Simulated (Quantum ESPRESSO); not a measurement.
**Magnetic state of NdPd3 from several starts**

Wanted: the moments of NdPd3 and the energy of each order that was tried.

Program: Quantum ESPRESSO 7.5. Level of theory: PBE with U = 3.6 eV on Nd f (atomic projectors); plane waves with SSSP 1.3 efficiency PBE potentials, no spin-orbit coupling. Results are calculated unless marked as measured.

This is a report of a sequence of runs, with most program output left out.

## 1. The structure

The structure is cubic, space group Pm-3m (No. 221). Conventional cell: a = 4.125 Å, b = 4.125 Å, c = 4.125 Å, α = 90.00°, β = 90.00°, γ = 90.00°. Nd has 12 Pd at 2.92 Å nearest. Nearest to Pd lie 4 Nd at 2.92 Å and 8 Pd at 2.92 Å. Farther neighbours are not listed.

The cell comes from the Crystallography Open Database.

The settings of this session are cheaper than careful work needs (see the inputs), so it shows what such settings give, not the properties of the crystal.

## 2. Run 1 (ferro +)

The signs are those of the starting moments on the seeded atoms, the atoms that are given a moment.

Contents of pw.in:

```
&CONTROL
  calculation = 'scf'
  prefix = 'pwscf'
  outdir = './tmp'
  pseudo_dir = './pseudo'
  disk_io = 'nowf'
/
&SYSTEM
  ibrav = 0
  celldm(1) = 8
  nat = 4
  ntyp = 2
  ecutwfc = 60
  ecutrho = 400
  nbnd = 45
  occupations = 'smearing'
  smearing = 'fd'
  degauss = 0.00367493
  nspin = 2
  starting_magnetization(1) = 0.2143
  starting_magnetization(2) = 0
/
&ELECTRONS
  conv_thr = 8d-09
  electron_maxstep = 150
  mixing_beta = 0.3
/
ATOMIC_SPECIES
Nd    144.2420 Nd.paw.z_14.atompaw.wentzcovitch.v1.2.upf
Pd    106.4200 Pd_ONCV_PBE-1.0.oncvpsp.upf
CELL_PARAMETERS alat
   0.9743900330102    0.0000000000000    0.0000000000000
   0.0000000000000    0.9743900330102    0.0000000000000
   0.0000000000000    0.0000000000000    0.9743900330102
ATOMIC_POSITIONS crystal
Nd      0.0000000000    0.0000000000    0.0000000000
Pd      0.0000000000    0.5000000000    0.5000000000
Pd      0.5000000000    0.0000000000    0.5000000000
Pd      0.5000000000    0.5000000000    0.0000000000
K_POINTS automatic
4 4 4 0 0 0
HUBBARD {atomic}
U Nd-4f 3.6000
```

Command:

```console
OMP_NUM_THREADS=1 mpirun -n 4 pw.x -nk 4 -in pw.in > pw.out
```

The job ended after 49 s (4 MPI ranks of AMD EPYC 9R14 (Zen 4), shared host; peak memory 1 GiB).

Spin moment in the atom's sphere by atom:

```csv
atom,spin moment in the atom's sphere (μB)
Nd1,2.99
Pd2,0.00
Pd3,0.00
Pd4,0.00
```

This step gave:

```yaml
smearing_term_ts: 0.009835 eV
magnetization: 3.089 μB
absolute_magnetization: 3.178 μB
final_state: ferromagnetic
```

## 3. Run 2 (antiferro q=(1/2,1/2,1/2) +−)

This order needs a doubled cell of 8 atoms. The wavevector q is in fractions of the reciprocal vectors of the crystal's primitive cell, as the cells of these inputs are built from it; moments change sign between cells as cos(2π q·R).

Contents of pw.in:

```
&CONTROL
  calculation = 'scf'
  prefix = 'pwscf'
  outdir = './tmp'
  pseudo_dir = './pseudo'
  disk_io = 'nowf'
/
&SYSTEM
  ibrav = 0
  celldm(1) = 8
  nat = 8
  ntyp = 3
  ecutwfc = 60
  ecutrho = 400
  nbnd = 83
  occupations = 'smearing'
  smearing = 'fd'
  degauss = 0.00367493
  nspin = 2
  starting_magnetization(1) = 0.2143
  starting_magnetization(2) = -0.2143
  starting_magnetization(3) = 0
/
&ELECTRONS
  conv_thr = 1.6d-08
  electron_maxstep = 150
  mixing_beta = 0.3
/
ATOMIC_SPECIES
Nd1   144.2420 Nd.paw.z_14.atompaw.wentzcovitch.v1.2.upf
Nd2   144.2420 Nd.paw.z_14.atompaw.wentzcovitch.v1.2.upf
Pd    106.4200 Pd_ONCV_PBE-1.0.oncvpsp.upf
CELL_PARAMETERS alat
   1.9487800660203    0.0000000000000    0.0000000000000
   0.9743900330102    0.9743900330102    0.0000000000000
   0.9743900330102    0.0000000000000    0.9743900330102
ATOMIC_POSITIONS crystal
Nd1     0.0000000000    0.0000000000    0.0000000000
Nd2     0.5000000000    0.0000000000    0.0000000000
Pd      0.5000000000    0.5000000000    0.5000000000
Pd      0.0000000000    0.5000000000    0.5000000000
Pd      0.0000000000    0.0000000000    0.5000000000
Pd      0.5000000000    0.0000000000    0.5000000000
Pd      0.0000000000    0.5000000000    0.0000000000
Pd      0.5000000000    0.5000000000    0.0000000000
K_POINTS automatic
2 4 4 0 0 0
HUBBARD {atomic}
U Nd1-4f 3.6000
U Nd2-4f 3.6000
```

The job ended after 3.2 min (4 MPI ranks; peak memory 2 GiB; 13 min of CPU time).

Spin moment in the atom's sphere by atom:

```csv
atom,spin moment in the atom's sphere (μB)
Nd1,2.96
Nd2,-3.17
Pd3,0.03
Pd4,0.03
Pd5,0.03
Pd6,0.03
Pd7,0.03
Pd8,0.03
```

This step gave:

```
smearing term TS       : 0.1458 eV
magnetization          : -0.183 μB
absolute magnetization : 6.644 μB
final state            : antiferromagnetic
```

## 4. Run 3 (antiferro q=(0,0,1/2) +−)

The cell is doubled to 8 atoms to hold this order.

Contents of pw.in:

```
&CONTROL
  calculation = 'scf'
  prefix = 'pwscf'
  outdir = './tmp'
  pseudo_dir = './pseudo'
  disk_io = 'nowf'
/
&SYSTEM
  ibrav = 0
  celldm(1) = 8
  nat = 8
  ntyp = 3
  ecutwfc = 60
  ecutrho = 400
  nbnd = 83
  occupations = 'smearing'
  smearing = 'fd'
  degauss = 0.00367493
  nspin = 2
  starting_magnetization(1) = 0.2143
  starting_magnetization(2) = -0.2143
  starting_magnetization(3) = 0
/
&ELECTRONS
  conv_thr = 1.6d-08
  electron_maxstep = 150
  mixing_beta = 0.3
/
ATOMIC_SPECIES
Nd1   144.2420 Nd.paw.z_14.atompaw.wentzcovitch.v1.2.upf
Nd2   144.2420 Nd.paw.z_14.atompaw.wentzcovitch.v1.2.upf
Pd    106.4200 Pd_ONCV_PBE-1.0.oncvpsp.upf
CELL_PARAMETERS alat
   0.9743900330102    0.0000000000000    0.0000000000000
   0.0000000000000    0.9743900330102    0.0000000000000
   0.0000000000000    0.0000000000000    1.9487800660203
ATOMIC_POSITIONS crystal
Nd1     0.0000000000    0.0000000000    0.0000000000
Nd2     0.0000000000    0.0000000000    0.5000000000
Pd      0.0000000000    0.5000000000    0.2500000000
Pd      0.0000000000    0.5000000000    0.7500000000
Pd      0.5000000000    0.0000000000    0.2500000000
Pd      0.5000000000    0.0000000000    0.7500000000
Pd      0.5000000000    0.5000000000    0.0000000000
Pd      0.5000000000    0.5000000000    0.5000000000
K_POINTS automatic
4 4 2 0 0 0
HUBBARD {atomic}
U Nd1-4f 3.6000
U Nd2-4f 3.6000
```

Run time: 6.3 min. Hardware: 4 MPI ranks; peak memory 2 GiB; 25 min of CPU time.

Spin moment in the atom's sphere by atom:

```csv
atom,spin moment in the atom's sphere (μB)
Nd1,2.98
Nd2,-3.00
Pd3,0.00
Pd4,0.00
Pd5,0.00
Pd6,0.00
Pd7,0.00
Pd8,0.01
```

Numbers from this step:

```yaml
smearing_term_ts: 0.02345 eV
magnetization: -0.021 μB
absolute_magnetization: 6.261 μB
final_state: antiferromagnetic
```

## 5. Start 4: antiferro q=(0,1/2,1/2) +−

The cell is doubled to 8 atoms to hold this order.

Contents of pw.in:

```
&CONTROL
  calculation = 'scf'
  prefix = 'pwscf'
  outdir = './tmp'
  pseudo_dir = './pseudo'
  disk_io = 'nowf'
/
&SYSTEM
  ibrav = 0
  celldm(1) = 8
  nat = 8
  ntyp = 3
  ecutwfc = 60
  ecutrho = 400
  nbnd = 83
  occupations = 'smearing'
  smearing = 'fd'
  degauss = 0.00367493
  nspin = 2
  starting_magnetization(1) = 0.2143
  starting_magnetization(2) = -0.2143
  starting_magnetization(3) = 0
/
&ELECTRONS
  conv_thr = 1.6d-08
  electron_maxstep = 150
  mixing_beta = 0.3
/
ATOMIC_SPECIES
Nd1   144.2420 Nd.paw.z_14.atompaw.wentzcovitch.v1.2.upf
Nd2   144.2420 Nd.paw.z_14.atompaw.wentzcovitch.v1.2.upf
Pd    106.4200 Pd_ONCV_PBE-1.0.oncvpsp.upf
CELL_PARAMETERS alat
   0.9743900330102    0.0000000000000    0.0000000000000
   0.0000000000000    1.9487800660203    0.0000000000000
   0.0000000000000    0.9743900330102    0.9743900330102
ATOMIC_POSITIONS crystal
Nd1     0.0000000000    0.0000000000    0.0000000000
Nd2     0.0000000000    0.5000000000    0.0000000000
Pd      0.0000000000    0.0000000000    0.5000000000
Pd      0.0000000000    0.5000000000    0.5000000000
Pd      0.5000000000    0.7500000000    0.5000000000
Pd      0.5000000000    0.2500000000    0.5000000000
Pd      0.5000000000    0.2500000000    0.0000000000
Pd      0.5000000000    0.7500000000    0.0000000000
K_POINTS automatic
4 2 4 0 0 0
HUBBARD {atomic}
U Nd1-4f 3.6000
U Nd2-4f 3.6000
```

The job ended after 4.7 min (4 MPI ranks; peak memory 2.1 GiB; 19 min of CPU time).

This step gave:

* smearing term TS: 0.07209 eV
* magnetization: -0.264 μB
* absolute magnetization: 6.619 μB
* final state: antiferromagnetic
* largest moment: 3.264 μB

## 6. Run 5, typed as no spin polarisation

Contents of pw.in:

```
&CONTROL
  calculation = 'scf'
  prefix = 'pwscf'
  outdir = './tmp'
  pseudo_dir = './pseudo'
  disk_io = 'nowf'
/
&SYSTEM
  ibrav = 0
  celldm(1) = 8
  nat = 4
  ntyp = 2
  ecutwfc = 60
  ecutrho = 400
  nbnd = 44
  occupations = 'smearing'
  smearing = 'fd'
  degauss = 0.00367493
/
&ELECTRONS
  conv_thr = 8d-09
  electron_maxstep = 150
  mixing_beta = 0.3
/
ATOMIC_SPECIES
Nd    144.2420 Nd.paw.z_14.atompaw.wentzcovitch.v1.2.upf
Pd    106.4200 Pd_ONCV_PBE-1.0.oncvpsp.upf
CELL_PARAMETERS alat
   0.9743900330102    0.0000000000000    0.0000000000000
   0.0000000000000    0.9743900330102    0.0000000000000
   0.0000000000000    0.0000000000000    0.9743900330102
ATOMIC_POSITIONS crystal
Nd      0.0000000000    0.0000000000    0.0000000000
Pd      0.0000000000    0.5000000000    0.5000000000
Pd      0.5000000000    0.0000000000    0.5000000000
Pd      0.5000000000    0.5000000000    0.0000000000
K_POINTS automatic
4 4 4 0 0 0
HUBBARD {atomic}
U Nd-4f 3.6000
```

It took 31 s on 4 MPI ranks; peak memory 0.92 GiB.

This step gave:

- smearing term TS: 0.1687 eV
- final state: non-magnetic (no spin polarisation)

## 7. The states side by side

An order is kept where moments of 0.15 μB or more survive with the typed signs; meshes match where a doubled cell samples the same k points as the first cell.

Orders:

```csv
start,final state,typed order kept,energy over the lowest (meV a seeded atom),largest site moment (μB),net moment (μB a cell of the first run),mesh matched,CPU time (s)
ferro +,ferromagnetic,yes,0,2.99,3.089,yes,195.4
"antiferro q=(1/2,1/2,1/2) +-",antiferromagnetic,yes,1384,3.174,0.09127,yes,761.8
"antiferro q=(0,0,1/2) +-",antiferromagnetic,yes,326,3,0.01049,yes,1508
"antiferro q=(0,1/2,1/2) +-",antiferromagnetic,yes,709.3,3.264,0.1321,yes,1115
no spin polarisation,non-magnetic,-,4363,0,0,yes,122.4
```

## 8. Fillings of the first corrected shells

```csv
start,type,spin,occupation numbers
ferro +,Nd,up,0.023 0.023 0.023 0.023 0.999 0.999 0.999
ferro +,Nd,down,0.013 0.013 0.013 0.018 0.018 0.018 0.018
"antiferro q=(1/2,1/2,1/2) +-",Nd1,up,0.019 0.019 0.019 0.023 0.999 0.999 0.999
"antiferro q=(1/2,1/2,1/2) +-",Nd1,down,0.014 0.014 0.014 0.018 0.018 0.018 0.018
"antiferro q=(1/2,1/2,1/2) +-",Nd2,up,0.010 0.010 0.010 0.015 0.015 0.015 0.015
"antiferro q=(1/2,1/2,1/2) +-",Nd2,down,0.021 0.530 0.530 0.530 0.572 0.572 0.572
"antiferro q=(0,0,1/2) +-",Nd1,up,0.021 0.021 0.022 0.023 0.999 0.999 0.999
"antiferro q=(0,0,1/2) +-",Nd1,down,0.014 0.014 0.014 0.017 0.018 0.018 0.018
"antiferro q=(0,0,1/2) +-",Nd2,up,0.013 0.014 0.014 0.015 0.017 0.017 0.021
"antiferro q=(0,0,1/2) +-",Nd2,down,0.019 0.026 0.026 0.039 0.998 0.998 0.999
"antiferro q=(0,1/2,1/2) +-",Nd1,up,0.020 0.020 0.026 0.053 0.997 0.998 0.998
"antiferro q=(0,1/2,1/2) +-",Nd1,down,0.011 0.013 0.013 0.017 0.017 0.018 0.023
"antiferro q=(0,1/2,1/2) +-",Nd2,up,0.009 0.010 0.010 0.013 0.013 0.013 0.014
"antiferro q=(0,1/2,1/2) +-",Nd2,down,0.013 0.013 0.017 0.768 0.789 0.789 0.995
```

## 9. What came out

```
moments, largest by run                         : 2.99, 3.17, 3.00, 3.26, 0 μB
spread of the energies of the runs with moments : 1384 meV a seeded atom
```

**Reading.** Under a U these runs seem to end in unlike orbital states: the fillings of their corrected shells differ, or their energies lie too far apart for exchange alone. The differences are then no exchange energies, and the ranking says little of the magnetic order. Seeding all runs from one set of occupation matrices is the usual remedy. Open 4f shells have many stationary orbital fillings, so the state need not be the lowest, and spin-only moments miss the orbital part.

[Logs and program files are shortened in this print: banners, set-up blocks, solver, clock and traceback lines can be left out without a mark of their own.]

[Logs are printed without paths, hosts, clocks, repeated set-up lines and the standing remarks that a program may print on its own settings, such as how far it seeks lower states.]

[Hosts, paths, dates, database ids (printed as entryN), source tags and the programs' standing remarks are cut or masked in the printed files.]

[Where a cell is said to come from a database of computed structures, the database is the Materials Project.]
